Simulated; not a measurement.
Entries from a set of simulations; values are calculated unless marked as measured.

**How settings change the result for void in InAgP2S6 (60 atoms)**

The cell holds 60 atoms: 6 In, 6 Ag, 12 P and 36 S. Its edges and angles: a = 12.364 Å, b = 12.364 Å, c = 12.957 Å, α = 90.0°, β = 90.0°, γ = 120.0°. It derives from InAgP2S6 (P-31c, COD entry), repeated 2×2×1. P-31c (COD entry) InAgP2S6 (cell 6.182, 6.182, 12.96, 90, 90, 120), 2 x 2 x 1 conventional cells, the 2 In, 2 Ag, 4 P, 12 S nearest the centre removed; not relaxed, displaced by a Gaussian of 0.02 A. Nearest the centre at fractional (0.511, 0.503, 0.506): P23 at 4.21 Å, P6 at 4.27 Å, Ag50 at 4.79 Å, Ag3 at 4.88 Å, Ag18 at 4.91 Å, Ag4 at 4.91 Å, S58 at 5.20 Å, S32 at 5.24 Å.

- method: Kohn-Sham DFT, PBE, PAW (set soft_2), plane waves
- program: unnamed code
- settings of one run: cutoff 420 eV, 1×1×1 k-mesh, Gaussian occupations, smearing width 0.025 eV
- cost: 3 runs, 75 min in all on 4 threads of Arm Neoverse N1, shared host (the runs of this entry)
- notes: One k-point samples the zone, so gaps and level spacings can miss the band edges. The program’s warnings: xc potential rough in thin density. In the reference run: 3 levels are partly filled, by over 2 % (at Γ alone): no clear gap opens at this level. Levels of broken or missing bonds inside a gap of the host would look the same. The geometry was built by rule, was displaced at random and isn’t relaxed at this level: its force components are 0.63 eV/Å r.m.s. The main run has no spin polarisation, so any moments at edges, vacancies or dangling bonds can’t form in it. Sampling is at Γ alone, for a cell whose shortest periodic width is 11 Å, which is coarse for a cell with partly filled levels.
- free energy per atom: -2011.2367 eV/atom
- density: 2.771 g/cm³
- pressure: -0.4877 GPa
- r.m.s. force component: 0.6257 eV/Å
- wall time of the 3 DFT runs: 75 min

Changes of model move the forces as follows: spin polarised (7.7 %). No finished run tests a higher cutoff or a denser k-mesh on its own, so convergence there is open, and in a cell without a clear gap sampling can be the largest error. In the run with spin polarised: the cell holds a total moment of 3.21 μB.

[Hosts, paths, dates, database ids (printed as entryN), source tags and the programs' standing remarks are cut or masked in the printed files.]
